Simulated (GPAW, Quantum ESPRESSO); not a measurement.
The Ti L₃ edge of atom 3 in TiSe2 (P-3m1), with 6 Se at 2.55 Å (octahedral, site symmetry -3m), was computed in 2 ways: excited-electron core hole (neutral cell) and no core hole. Program and functional: GPAW, PBE, Gaussian full width 0.9 eV up to 4 eV, rising linearly to 3.5 eV at 25 eV; cells of 3 and 9 atoms (the run without a hole in the smaller).

Each run is counted from its own lowest empty level or Fermi level and scaled to a mean of 1 over its first 20 eV.

```tsv
E (eV)	run 1	run 2
-2.0	0.00	0.00
-1.0	0.01	0.06
0.0	1.14	5.16
1.0	4.71	5.02
2.0	3.30	4.24
3.0	4.06	1.97
4.0	1.06	0.16
5.0	0.02	0.01
6.0	0.14	0.12
7.0	0.33	0.32
8.0	0.48	0.48
9.0	0.64	0.60
10.0	0.50	0.46
11.0	0.45	0.42
12.0	0.44	0.40
13.0	0.35	0.32
14.0	0.30	0.28
15.0	0.31	0.30
16.0	0.35	0.35
17.0	0.37	0.37
18.0	0.36	0.37
19.0	0.36	0.36
20.0	0.37	0.37
21.0	0.36	0.36
22.0	0.33	0.34
23.0	0.32	0.33
24.0	0.32	0.33
25.0	0.33	0.34
26.0	0.34	0.35
27.0	0.35	0.35
28.0	0.35	0.35
29.0	0.35	0.36
30.0	0.35	0.36
31.0	0.35	0.36
32.0	0.36	0.37
```

Which run is which?

Run 1: no core hole (area from −2 to 6 eV 14.8, main maxima 1.4 eV (6.19), 3.1 eV (4.11) and 9.0 eV (0.64)). Run 2: excited-electron core hole (neutral cell) (area from −2 to 6 eV 16.6, main maxima 0.4 eV (6.88), 2.3 eV (4.56) and 8.9 eV (0.60)). With each curve scaled to its own mean, the area from −2 to 6 eV with the hole is 16.6 against 14.8, and the centre of weight from −1 to 20 eV moves by -0.8 eV; the shape changes all the same, by 66 % r.m.s.

Run times and hardware (GPAW, PBE, TiSe2, cutoff 500 eV), all on 4 MPI ranks of Arm Neoverse V1, shared host:

| run | atoms | k-mesh | spectrum's k-mesh | empty bands | core hole | wall time |
| --- | --- | --- | --- | --- | --- | --- |
| SCF | 3 | 8×8×4 | – | – | – | 9.3 s |
| core-level spectrum | 3 | 11×11×6 | 10×10×5 | 47 | – | 38 s |
| core-level spectrum | 9 | 4×5×5 | 5×6×6 | 134 | XCH | 4.4 min |

[Banner, clock and machine lines of the logs are left out without a mark of their own.]

[Logs are printed without paths, hosts, clocks, repeated set-up lines and the standing remarks that a program may print on its own settings, such as how far it seeks lower states.]

[Hosts, paths, dates, database ids (printed as entryN), source tags and the programs' standing remarks are cut or masked in the printed files.]

[Lists of maxima count a maximum above −3 eV only where it reaches 4 % of the highest in the window and stands out from its surroundings by 2 % of it (1.5 % where it reaches 55 %); shoulders and weaker maxima are passed over, and of the rest the first, up to two pre-edge ones and the few strongest are named.]

[This study's Quantum ESPRESSO runs used version 7.5.]
